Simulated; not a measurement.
# Bands by layer and vacuum level of monolayer H-MoSe2, part 2 of 2

How far below the vacuum do the levels of monolayer H-MoSe2 lie, and where along the normal do they sit?

DFT, PBEsol, plane-wave PAW, scalar-relativistic; PAW set soft_1.

So far, gap on the k-mesh (eV): step 2 (relaxing the atoms) 1.50.

### 3. Layer-resolved bands, DOS and potential (continued)

A(k,E), middle over k along the path and E. Zero: valence-band maximum.

Values in eV⁻¹, 12 rows by 16 columns, each cell a mean:
```
0.21 0.24 0.32 0.32 0.26 0.13 0.16 0.12 0.18 0.29 0.34 0.49 0.55 0.58 0.33 0.22
0.85 0.88 0.53 0.33 0.43 0.84 0.83 0.89 0.67 0.50 0.42 0.30 0.37 0.55 0.92 0.85
0.49 0.68 0.96 0.98 0.73 0.23 0.06 0.10 0.46 0.70 0.91 1.06 1.06 0.90 0.64 0.48
0.26 0.10 0.10 0.11 0.07 0.04 0.04 0.04 0.05 0.07 0.08 0.09 0.09 0.09 0.11 0.26
0.62 0.42 0.15 0.10 0.15 0.27 0.29 0.28 0.21 0.09 0.07 0.08 0.11 0.29 0.50 0.62
0.09 0.25 0.52 0.56 0.42 0.41 0.63 0.53 0.36 0.56 0.74 0.61 0.49 0.28 0.14 0.09
0.20 0.17 0.19 0.32 0.63 0.87 0.98 0.92 0.80 0.60 0.27 0.21 0.20 0.27 0.22 0.20
0.17 0.28 0.27 0.31 0.51 0.61 0.41 0.51 0.59 0.22 0.25 0.28 0.28 0.24 0.27 0.18
0.44 0.37 0.42 0.45 0.25 0.06 0.04 0.05 0.13 0.40 0.37 0.34 0.37 0.38 0.37 0.43
0.22 0.28 0.32 0.35 0.31 0.11 0.06 0.07 0.21 0.36 0.30 0.16 0.14 0.15 0.19 0.21
0.10 0.07 0.05 0.04 0.10 0.30 0.35 0.34 0.20 0.06 0.09 0.17 0.15 0.15 0.12 0.10
0.01 0.01 0.01 0.01 0.01 0.02 0.03 0.02 0.02 0.01 0.01 0.02 0.02 0.02 0.01 0.01
```
Columns: k along the path (Å⁻¹) from 0 to 3.01; rows upwards: E (eV) from -6.95 to 4.24.

Peaks of A(k,E) at the labelled points: for each region the eleven nearest the zero at most, each over 6 % of that point's highest, and the highest may be left out; weight and spread sum the levels within three half widths or 0.3 eV, so near peaks share levels. Peaks of the spectral function, the first 40 of 79 rows:

| point | weight on | E (eV) | A (1/eV) | weight near the peak | rms spread of levels (eV) |
| --- | --- | --- | --- | --- | --- |
| K | total | -5.13 | 2.346 | 1 | 0 |
| K | total | -4.59 | 2.489 | 1 | 0 |
| K | total | -4.05 | 2.489 | 1 | 0 |
| K | total | -3.43 | 2.522 | 1 | 0 |
| K | total | -2.97 | 2.467 | 1 | 0 |
| K | total | -2.09 | 2.252 | 1 | 0 |
| K | total | -0.01 | 2.176 | 1 | 0 |
| K | total | 1.51 | 2.206 | 1 | 0 |
| K | total | 2.65 | 2.338 | 1 | 0 |
| K | total | 3.19 | 2.33 | 1 | 0 |
| K | top | -5.13 | 0.58 | 0.241 | 0 |
| K | top | -4.59 | 0.772 | 0.318 | 0 |
| K | top | -4.05 | 0.703 | 0.282 | 0 |
| K | top | -3.41 | 0.624 | 0.622 | 0.223 |
| K | top | -2.97 | 0.913 | 0.391 | 0 |
| K | top | -2.09 | 0.583 | 0.257 | 0 |
| K | top | -0.01 | 0.198 | 0.088 | 0 |
| K | top | 1.51 | 0.099 | 0.039 | 0 |
| K | top | 2.65 | 0.517 | 0.233 | 0 |
| K | top | 3.19 | 0.264 | 0.105 | 0 |
| K | middle | -5.13 | 0.415 | 0.183 | 0 |
| K | middle | -4.59 | 0.221 | 0.069 | 0 |
| K | middle | -4.05 | 0.456 | 0.182 | 0 |
| K | middle | -3.43 | 0.85 | 0.38 | 0 |
| K | middle | -2.09 | 0.514 | 0.229 | 0 |
| K | middle | -0.01 | 1.525 | 0.71 | 0 |
| K | middle | 1.51 | 1.362 | 0.624 | 0 |
| K | middle | 2.65 | 0.93 | 0.376 | 0 |
| K | middle | 3.19 | 1.457 | 0.647 | 0 |
| Γ | total | -5.51 | 2.137 | 1 | 0 |
| Γ | total | -2.19 | 4.655 | 3 | 0.176 |
| Γ | total | -1.83 | 2.968 | 3 | 0.176 |
| Γ | total | -1.17 | 4.507 | 2 | 0 |
| Γ | total | -0.25 | 2.297 | 1 | 0 |
| Γ | total | 2.95 | 5.278 | 4 | 0.14 |
| Γ | total | 3.21 | 5.287 | 4 | 0.14 |
| Γ | top | -5.51 | 0.441 | 0.207 | 0 |
| Γ | top | -2.19 | 0.518 | 0.506 | 0.181 |
| Γ | top | -1.83 | 0.764 | 0.506 | 0.181 |
| Γ | top | -1.17 | 0.675 | 0.292 | 0 |

The DOS has structure finer than the step of the table below, so its rows give means over 0.5 eV, whole bins alone (the curve runs from -16.1 to 6.13 eV). Peaks (eV: height): total -12.37: 4.51, -3.77: 5.67, 1.93: 5.22, 2.33: 6.06; Se 4p -4.77: 2.69, -3.77: 3.45, -3.07: 2.97, -1.67: 2.74; Mo 4d -0.67: 2.04, 1.93: 3.53, 2.33: 3.76, 4.03: 1.69; Se 4s -12.37: 3.83; Mo 5s -13.97: 0.222, -13.67: 0.222, -3.77: 0.253, 5.83: 0.382.

* holds the states left over by the projection beside any projected weight of its own. Table of DOS by E, zero at the valence-band maximum; means over each step; values in states/eV/cell:

| E (eV) | total | Se 4p | Mo 4d | Se 4s | Mo 5s | Mo 5p* | Se 3d |
| --- | --- | --- | --- | --- | --- | --- | --- |
| -15.0 | 0 | 0 | 0 | 0 | 0 | 0 | 0 |
| -14.5 | 0.0779 | 9.8e-4 | 2.9e-4 | 0.0471 | 0.0294 | 7.7e-5 | 1.3e-6 |
| -14.0 | 0.522 | 0.0123 | 0.00420 | 0.330 | 0.173 | 0.00183 | 8.2e-6 |
| -13.5 | 0.743 | 0.0273 | 0.0148 | 0.536 | 0.159 | 0.00579 | 2.1e-5 |
| -13.0 | 1.96 | 0.0685 | 0.0990 | 1.64 | 0.128 | 0.0195 | 1.3e-4 |
| -12.5 | 3.73 | 0.0820 | 0.389 | 3.16 | 0.0692 | 0.0261 | 3.2e-4 |
| -12.0 | 0.971 | 0.00793 | 0.138 | 0.819 | 0.00188 | 0.00309 | 6.1e-5 |
| -11.5 | 8.6e-6 | 0 | 0 | 7.2e-6 | 0 | 0 | 0 |
| -11.0 | 0 | 0 | 0 | 0 | 0 | 0 | 0 |
| -10.5 | 0 | 0 | 0 | 0 | 0 | 0 | 0 |
| -10.0 | 0 | 0 | 0 | 0 | 0 | 0 | 0 |
| -9.5 | 0 | 0 | 0 | 0 | 0 | 0 | 0 |
| -9.0 | 0 | 0 | 0 | 0 | 0 | 0 | 0 |
| -8.5 | 0 | 0 | 0 | 0 | 0 | 0 | 0 |
| -8.0 | 0 | 0 | 0 | 0 | 0 | 0 | 0 |
| -7.5 | 0 | 0 | 0 | 0 | 0 | 0 | 0 |
| -7.0 | 0 | 0 | 0 | 0 | 0 | 0 | 0 |
| -6.5 | 0 | 0 | 0 | 0 | 0 | 0 | 0 |
| -6.0 | 0.0745 | 0.0521 | 0.0126 | 0.00169 | 0.00706 | 0.00110 | 7.5e-6 |
| -5.5 | 1.18 | 0.777 | 0.256 | 0.0335 | 0.0948 | 0.0176 | 2.9e-4 |
| -5.0 | 3.26 | 2.05 | 0.972 | 0.0634 | 0.121 | 0.0477 | 0.00119 |
| -4.5 | 1.53 | 1.01 | 0.448 | 0.0308 | 0.0143 | 0.0224 | 4.4e-4 |
| -4.0 | 2.36 | 1.47 | 0.619 | 0.142 | 0.0864 | 0.0438 | 7.3e-4 |
| -3.5 | 2.44 | 1.49 | 0.665 | 0.144 | 0.0986 | 0.0414 | 7.4e-4 |
| -3.0 | 3.34 | 2.06 | 1.16 | 0.0523 | 0.0185 | 0.0472 | 0.00120 |
| -2.5 | 1.80 | 0.978 | 0.768 | 0.0169 | 0.0104 | 0.0251 | 7.9e-4 |
| -2.0 | 2.76 | 1.66 | 0.990 | 0.0651 | 0.00615 | 0.0394 | 8.9e-4 |
| -1.5 | 3.41 | 2.23 | 1.03 | 0.0649 | 0.0164 | 0.0682 | 9.9e-4 |
| -1.0 | 2.52 | 1.54 | 0.872 | 0.0272 | 0.0170 | 0.0547 | 8.3e-4 |
| -0.5 | 2.78 | 0.956 | 1.72 | 0.0279 | 0.0209 | 0.0516 | 0.00102 |
| 0.0 | 0.558 | 0.136 | 0.407 | 0.00221 | 0.00429 | 0.00854 | 1.6e-4 |
| 0.5 | 4.3e-4 | 7.5e-5 | 3.5e-4 | 0 | 0 | 4.4e-6 | 5.1e-8 |
| 1.0 | 6.0e-4 | 7.6e-5 | 4.8e-4 | 0 | 3.8e-5 | 5.9e-6 | 6.1e-8 |
| 1.5 | 0.759 | 0.220 | 0.498 | 0.00550 | 0.0160 | 0.0198 | 2.6e-4 |
| 2.0 | 4.03 | 1.19 | 2.66 | 0.0406 | 0.0442 | 0.101 | 0.00134 |
| 2.5 | 4.23 | 1.43 | 2.49 | 0.116 | 0.0534 | 0.143 | 0.00172 |
| 3.0 | 2.45 | 1.10 | 1.17 | 0.0613 | 0.00668 | 0.117 | 0.00120 |
| 3.5 | 1.32 | 0.641 | 0.573 | 0.0430 | 2.6e-6 | 0.0658 | 5.7e-4 |
| 4.0 | 2.61 | 1.28 | 1.15 | 0.0792 | 0 | 0.0934 | 0.00105 |
| 4.5 | 0.605 | 0.244 | 0.291 | 0.0415 | 0.00214 | 0.0254 | 1.0e-4 |
| 5.0 | 0.313 | 0.0105 | 0.00706 | 0.0122 | 0.0253 | 0.258 | 8.2e-6 |
| 5.5 | 1.09 | 0.0302 | 0.0193 | 0.0134 | 0.139 | 0.884 | 6.0e-5 |

This run's widths, added to any smearing of the DOS itself: Gaussian 0.3 eV, Lorentzian 0.1 eV plus 0.03 an eV of depth. The intensity by binding energy, zero at the valence-band maximum; values in % of the maximum within 13 eV:

| binding energy (eV) | 21.2 eV | 100 eV | 400 eV | 1486.7 eV | 5414.7 eV |
| --- | --- | --- | --- | --- | --- |
| -1 | 1.33 | 0.338 | 1.46 | 1.17 | 0.430 |
| 0 | 20.8 | 2.72 | 24.9 | 16.6 | 4.26 |
| 1 | 74.7 | 16.6 | 74.6 | 62.3 | 21.6 |
| 2 | 77.9 | 18.5 | 78.9 | 66.2 | 23.8 |
| 3 | 89.2 | 21.1 | 89.1 | 75.5 | 27.1 |
| 4 | 59.5 | 19.7 | 60.0 | 54.9 | 23.6 |
| 5 | 75.3 | 19.9 | 74.0 | 65.1 | 24.9 |
| 6 | 7.32 | 2.45 | 7.20 | 6.75 | 2.93 |
| 7 | 1.38 | 0.758 | 1.64 | 1.58 | 0.849 |
| 8 | 0.679 | 0.741 | 1.09 | 1.14 | 0.786 |
| 9 | 0.418 | 1.02 | 1.11 | 1.26 | 1.05 |
| 10 | 0.287 | 1.83 | 1.63 | 1.99 | 1.84 |
| 11 | 0.211 | 4.90 | 3.95 | 5.02 | 4.91 |
| 12 | - | 47.7 | 37.9 | 48.2 | 47.8 |
| 13 | - | 67.8 | 50.1 | 66.6 | 67.7 |
| 14 | - | 18.9 | 13.3 | 18.2 | 18.9 |
| 15 | - | 3.32 | 2.46 | 3.27 | 3.32 |
| 16 | - | 1.32 | 1.03 | 1.33 | 1.32 |

Maxima picked by a test of local sharpness, so broad peaks and shoulders can be missing; peaks within 0.45 eV of a curve's cut are left out. Valence peaks, by row:

| photon energy (eV) | binding energy (eV) | height (% of the maximum within 13 eV) | main shell | its share (%) |
| --- | --- | --- | --- | --- |
| 21.2 | 4.85 | 80.66 | Se 4p | 64.62 |
| 21.2 | 3.75 | 83.76 | Se 4p | 66.43 |
| 21.2 | 3 | 90.22 | Se 4p | 60.74 |
| 21.2 | 1.65 | 100 | Se 4p | 62.7 |
| 21.2 | 0.7497 | 89.86 | Mo 4d | 55.13 |
| 100 | 12.5 | 100 | Se 4s | 98.49 |
| 100 | 4.9 | 20.95 | Se 4p | 76.23 |
| 100 | 3.75 | 28.91 | Se 4p | 59.02 |
| 100 | 3.05 | 21.47 | Se 4p | 78.3 |
| 100 | 1.7 | 24.7 | Se 4p | 77.41 |
| 100 | 0.8997 | 17.03 | Se 4p | 80.62 |
| 400 | 12.45 | 77.59 | Se 4s | 82.85 |
| 400 | 4.85 | 79.11 | Mo 4d | 49.29 |
| 400 | 3.75 | 85.56 | Se 4p | 46.58 |
| 400 | 2.95 | 90.26 | Mo 4d | 55.11 |
| 400 | 1.7 | 99 | Mo 4d | 51.83 |
| 400 | 0.6497 | 100 | Mo 4d | 73.22 |
| 1487 | 12.45 | 100 | Se 4s | 91.55 |
| 1487 | 4.85 | 69.37 | Se 4p | 63.62 |
| 1487 | 3.75 | 78.49 | Se 4p | 60.03 |
| 1487 | 3 | 76.32 | Se 4p | 60.82 |
| 1487 | 1.7 | 85.23 | Se 4p | 61.94 |
| 1487 | 0.7497 | 73.73 | Mo 4d | 51.07 |
| 5415 | 12.5 | 100 | Se 4s | 97.69 |
| 5415 | 4.9 | 26.31 | Se 4p | 72.54 |
| 5415 | 3.75 | 34.44 | Se 4p | 59.23 |
| 5415 | 3.05 | 27.4 | Se 4p | 73.35 |
| 5415 | 1.7 | 31.38 | Se 4p | 72.81 |
| 5415 | 0.8497 | 23 | Se 4p | 70.03 |

From the valence-band maximum. Planar mean, electrostatic potential against z:

| z (Å) | planar mean, electrostatic potential (eV) |
| --- | --- |
| 0.0 | 5.40 |
| 0.5 | 5.40 |
| 1.0 | 5.40 |
| 1.5 | 5.40 |
| 2.0 | 5.40 |
| 2.5 | 5.40 |
| 3.0 | 5.40 |
| 3.5 | 5.40 |
| 4.0 | 5.39 |
| 4.5 | 5.39 |
| 5.0 | 5.36 |
| 5.5 | 5.24 |
| 6.0 | 4.71 |
| 6.5 | 2.17 |
| 7.0 | -2.86 |
| 7.5 | -3.03 |
| 8.0 | -4.87 |
| 8.5 | -8.46 |
| 9.0 | -15.9 |
| 9.5 | -12.5 |
| 10.0 | -5.51 |
| 10.5 | -3.81 |
| 11.0 | -2.98 |
| 11.5 | -0.490 |
| 12.0 | 4.04 |
| 12.5 | 5.10 |
| 13.0 | 5.33 |
| 13.5 | 5.38 |
| 14.0 | 5.39 |
| 14.5 | 5.40 |
| 15.0 | 5.40 |
| 15.5 | 5.40 |
| 16.0 | 5.40 |
| 16.5 | 5.40 |
| 17.0 | 5.40 |
| 17.5 | 5.40 |
| 18.0 | 5.40 |

Shapes are the site's partial DOS without matrix elements, which overweights lines from ligand s bands. Intensity against emission energy less the core level's binding energy, zero at the valence-band maximum; read off at these points; values in % of the unpolarised maximum:

| emission energy less the core level's binding energy (eV) | Se K-beta valence | Se K-beta valence, E along x | Se K-beta valence, E along y | Se K-beta valence, E along z | Se L3-N1 | Mo L-beta2 |
| --- | --- | --- | --- | --- | --- | --- |
| -16.0 | 2.03 | 2.03 | 2.03 | 2.04 | 6.10 | 2.23 |
| -15.0 | 2.64 | 2.65 | 2.65 | 2.61 | 13.3 | 3.37 |
| -14.0 | 3.63 | 3.70 | 3.70 | 3.49 | 36.9 | 6.07 |
| -13.0 | 4.75 | 4.88 | 4.88 | 4.49 | 86.9 | 11.8 |
| -12.0 | 5.09 | 5.17 | 5.17 | 4.94 | 72.0 | 12.6 |
| -11.0 | 5.41 | 5.46 | 5.46 | 5.32 | 20.7 | 7.48 |
| -10.0 | 6.63 | 6.70 | 6.70 | 6.49 | 8.50 | 5.94 |
| -9.0 | 9.03 | 9.20 | 9.20 | 8.71 | 4.65 | 6.54 |
| -8.0 | 13.6 | 14.0 | 14.0 | 12.7 | 3.06 | 8.89 |
| -7.0 | 23.0 | 24.2 | 24.2 | 20.8 | 2.42 | 14.6 |
| -6.0 | 44.1 | 46.8 | 46.8 | 38.6 | 2.85 | 29.9 |
| -5.0 | 74.2 | 76.9 | 76.9 | 69.0 | 4.84 | 57.7 |
| -4.0 | 92.1 | 88.6 | 88.6 | 99.1 | 7.79 | 74.0 |
| -3.0 | 99.8 | 95.6 | 95.6 | 108 | 5.74 | 91.2 |
| -2.9 | 99.9 | 95.7 | 95.7 | 108 | 5.36 | 92.4 |
| -2.7 | 100.0 | 95.5 | 95.5 | 109 | 4.78 | 94.5 |
| -2.0 | 99.2 | 91.5 | 91.5 | 115 | 4.66 | 99.0 |
| -1.8 | 98.2 | 89.6 | 89.6 | 115 | 4.73 | 99.7 |
| -1.0 | 83.4 | 74.5 | 74.5 | 101 | 3.31 | 99.3 |
| 0.0 | 48.9 | 44.2 | 44.2 | 58.2 | 1.52 | 68.0 |
| 1.0 | 24.8 | 22.6 | 22.6 | 29.1 | 0.740 | 27.7 |

Sums over each group's atoms; left-over states aren't shared out by site. Site centres, by row:

| group | element | shell | occupied states | centre of occupied part (eV) | centre up to the window's top (eV) |
| --- | --- | --- | --- | --- | --- |
| layer 1 | Se | 4s | 1.8 | -11.85 | -10.97 |
| layer 1 | Se | 4p | 4.154 | -3.03 | -1.393 |
| layer 1 | Se | 3d | 0.002451 | -3.269 | -0.8351 |
| layer 2 | Mo | 5s | 0.5384 | -8.938 | -4.444 |
| layer 2 | Mo | 4d | 5.281 | -3.018 | -0.406 |
| layer 3 | Se | 4s | 1.8 | -11.85 | -10.97 |
| layer 3 | Se | 4p | 4.154 | -3.03 | -1.393 |
| layer 3 | Se | 3d | 0.002451 | -3.269 | -0.8351 |

Window up to 6.1 eV. Shell moments, by row:

| element | shell | occupied states an atom | centre of occupied part (eV) | rms width of occupied part (eV) | centre up to the window's top (eV) | rms width up to the window's top (eV) |
| --- | --- | --- | --- | --- | --- | --- |
| Se | 4s | 1.8 | -11.85 | 2.826 | -10.97 | 4.508 |
| Se | 4p | 4.154 | -3.03 | 1.854 | -1.393 | 3.146 |
| Mo | 5s | 0.5384 | -8.938 | 4.844 | -4.444 | 7.661 |
| Mo | 5p* | 0.2626 | -3.71 | 3.487 | 3.707 | 3.691 |
| Mo | 4d | 5.281 | -3.018 | 2.868 | -0.406 | 3.589 |

Shapes are the site's partial DOS without matrix elements, which overweights lines from ligand s bands. Emission peaks, by row:

| line | energy (eV) | height (%) |
| --- | --- | --- |
| Se K-beta valence | -2.7 | 100 |
| Se K-beta valence, E along x | -2.85 | 95.76 |
| Se K-beta valence, E along y | -2.85 | 95.76 |
| Se K-beta valence, E along z | -1.8 | 115.4 |
| Se L3-N1 | -12.6 | 100 |
| Se L3-N1 | -3.75 | 8.496 |
| Mo L-beta2 | -12.45 | 13.84 |
| Mo L-beta2 | -1.55 | 100 |

Broadened DOS, unweighted empty DOS against E, zero at the valence-band maximum; read off at these points:

| E (eV) | broadened DOS, unweighted empty DOS (states/eV/cell) |
| --- | --- |
| -0.97 | 0 |
| -0.77 | 0 |
| -0.57 | 0 |
| -0.47 | 0 |
| -0.27 | 0 |
| -0.07 | 0 |
| 0.03 | 0 |
| 0.13 | 0 |
| 0.23 | 0 |
| 0.43 | 0 |
| 0.63 | 4.6e-5 |
| 0.83 | 0.00111 |
| 0.93 | 0.00442 |
| 1.13 | 0.0468 |
| 1.33 | 0.296 |
| 1.53 | 1.12 |
| 1.63 | 1.78 |
| 1.83 | 3.17 |
| 2.03 | 3.98 |
| 2.23 | 4.30 |
| 2.33 | 4.32 |
| 2.53 | 3.94 |
| 2.73 | 3.30 |
| 2.93 | 2.67 |
| 3.03 | 2.37 |
| 3.23 | 1.81 |
| 3.43 | 1.48 |
| 3.63 | 1.58 |
| 3.73 | 1.78 |
| 3.93 | 2.31 |
| 4.03 | 2.42 |
| 4.13 | 2.32 |
| 4.33 | 1.53 |
| 4.43 | 1.06 |
| 4.63 | 0.436 |
| 4.83 | 0.267 |
| 5.03 | 0.382 |
| 5.13 | 0.496 |
| 5.33 | 0.780 |
| 5.53 | 1.11 |

Recipe: projected DOS times atomic cross section and asymmetry factor (linear light, 10° from the polarisation), occupied states only, Fermi edge at 300 K, a Lorentzian width of 0.1 eV growing by 0.03 eV per eV of binding energy, and a resolution of 0.3 eV. Each atom is damped by exp[−depth/(λ cos θ)], θ = 0° from the normal, λ from the universal curve. Curves are cut 10 eV under the photon energy, above any shell that the free atom's threshold puts out of reach, or at the lower edge of the window: 11.2 eV at 21.2 eV, 16.1 eV at 100 eV, 16.1 eV at 400 eV, 16.1 eV at 1486.7 eV and 16.1 eV at 5414.7 eV. A star in tables and legends marks shells that hold the states left over by the projection (0.9 % of the filled ones), a stand-in for orbitals that the files don't project on. Matrix elements of the solid and inelastic losses aren't modelled, nor non-dipole terms, which matter above 3 keV.

How the area divides among the shells (%):

| shell | 21.2 eV | 100 eV | 400 eV | 1486.7 eV | 5414.7 eV |
| --- | --- | --- | --- | --- | --- |
| Se 4s | 0.0 | 66.3 | 20.9 | 31.5 | 59.4 |
| Se 4p | 58.8 | 28.8 | 32.5 | 40.6 | 31.1 |
| Mo 5s | 0.0 | 2.1 | 0.6 | 0.9 | 2.0 |
| Mo 4d | 41.1 | 2.6 | 45.6 | 26.8 | 7.4 |

Cross sections used, in Mb an electron:

| shell | 21.2 eV | 100 eV | 400 eV | 1486.7 eV | 5414.7 eV |
| --- | --- | --- | --- | --- | --- |
| Se 4s | - | 0.065 | 0.0099 | 0.0011 | 8.1e-5 |
| Se 4p | 2.0 | 0.027 | 0.0076 | 6.9e-4 | 2.4e-5 |
| Mo 5s | 0.022 | 0.014 | 0.0020 | 2.2e-4 | 1.8e-5 |
| Mo 4d | 5.0 | 0.021 | 0.020 | 8.4e-4 | 1.1e-5 |

Regions along c: top from 10.4 to 14.8 Å, middle from 8.5 to 9.7 Å.

States with weight above 0.08 nearest the zero at K of the zone, within the window kept, -5.8 to 4.3 eV (levels that the program groups as degenerate share a row):

| E (eV) | weight, total | weight, top | weight, middle |
| --- | --- | --- | --- |
| -5.14 | 1.00 | 0.24 | 0.18 |
| -4.59 | 1.00 | 0.32 | 0.07 |
| -4.05 | 1.00 | 0.28 | 0.18 |
| -3.42 | 1.00 | 0.23 | 0.38 |
| -2.96 | 1.00 | 0.39 | 0.04 |
| -2.10 | 1.00 | 0.26 | 0.23 |
| 0.00 | 1.00 | 0.09 | 0.71 |
| 1.50 | 1.00 | 0.04 | 0.62 |
| 2.65 | 1.00 | 0.23 | 0.38 |
| 3.19 | 1.00 | 0.10 | 0.65 |

States with weight above 0.08 nearest the zero at Γ of the zone, within the window kept, -5.8 to 4.3 eV (levels that the program groups as degenerate share a row):

| E (eV) | weight, total | weight, top | weight, middle |
| --- | --- | --- | --- |
| -5.50 | 1.00 | 0.21 | 0.41 |
| -2.20 | 2.00 | 0.19 | 1.20 |
| -1.82 | 1.00 | 0.32 | 0.08 |
| -1.17 | 2.00 | 0.29 | 0.71 |
| -0.24 | 1.00 | 0.17 | 0.33 |
| 2.94 | 2.00 | 0.55 | 0.46 |
| 3.22 | 2.00 | 0.62 | 0.56 |

States with weight above 0.08 nearest the zero at M of the zone, within the window kept, -5.8 to 4.3 eV (levels that the program groups as degenerate share a row):

| E (eV) | weight, total | weight, top | weight, middle |
| --- | --- | --- | --- |
| -4.82 | 1.00 | 0.34 | 0.09 |
| -3.88 | 1.00 | 0.21 | 0.41 |
| -2.82 | 1.00 | 0.19 | 0.27 |
| -1.86 | 1.00 | 0.29 | 0.17 |
| -0.71 | 1.00 | 0.14 | 0.44 |
| -0.65 | 1.00 | 0.32 | 0.13 |
| 1.95 | 1.00 | 0.04 | 0.82 |
| 2.38 | 1.00 | 0.08 | 0.63 |
| 3.62 | 1.00 | 0.19 | 0.32 |
| 4.17 | 1.00 | 0.25 | 0.34 |

The largest force component on a free atom is 0.057 eV/Å, a little over the usual target of 0.03 eV/Å.

### 4. What came out

```json
{"ionisation potential": "5.40 eV", "electron affinity (Kohn–Sham)": "3.90 eV"}
```

What this shows: The valence top of monolayer H-MoSe2 lies 5.40 eV below the vacuum and the lowest empty level 3.90 eV. The gap on the path is direct at K. At 21.2 eV the valence spectrum has its highest listed peaks within 10.8 eV at 0.7 eV (Mo 4d), 1.6 eV (Se 4p), 3.0 eV (Se 4p), 3.7 eV (Se 4p) and 4.8 eV (Se 4p). At 1486.7 eV the valence spectrum has its highest listed peaks within 13 eV at 0.7 eV (Mo 4d), 1.7 eV (Se 4p), 3.0 eV (Se 4p), 3.7 eV (Se 4p) and 12.4 eV (Se 4s). The shell named is the one with most of the intensity, cross sections included, not always the one with most states there. In the main run, from 1486.7 eV towards hard X-rays the Se 4s share grows by 28 points, as its cross section falls more slowly with photon energy than those of the shells it gains on. The in-plane lattice is the parent's, not this functional's own, and band edges are sensitive to such strain. The affinity uses the Kohn–Sham gap, which is too small, so the true affinity is lower and the true ionisation potential usually higher.

Run times and hardware (MoSe2, 3 atoms, cutoff 420 eV), all on 4 threads of Intel Xeon at 2.50GHz (Skylake/Cascade Lake), shared host:

| run | level | k-mesh | wall time |
| --- | --- | --- | --- |
| relaxation of atoms | PBEsol+D3(BJ) | 6×6×1 | 19 s |
| SCF, states at listed k-points and DOS | PBEsol | 12×12×1 | 20 s |

[Logs are printed without paths, hosts, clocks, repeated set-up lines and the standing remarks that a program may print on its own settings, such as how far it seeks lower states.]

[Hosts, paths, dates, database ids (printed as entryN), source tags and the programs' standing remarks are cut or masked in the printed files.]

[Maps of the electrostatic potential energy from the program leave out the sawtooth potential of an applied field or a dipole correction, so their vacuum need not be flat; work functions include it.]
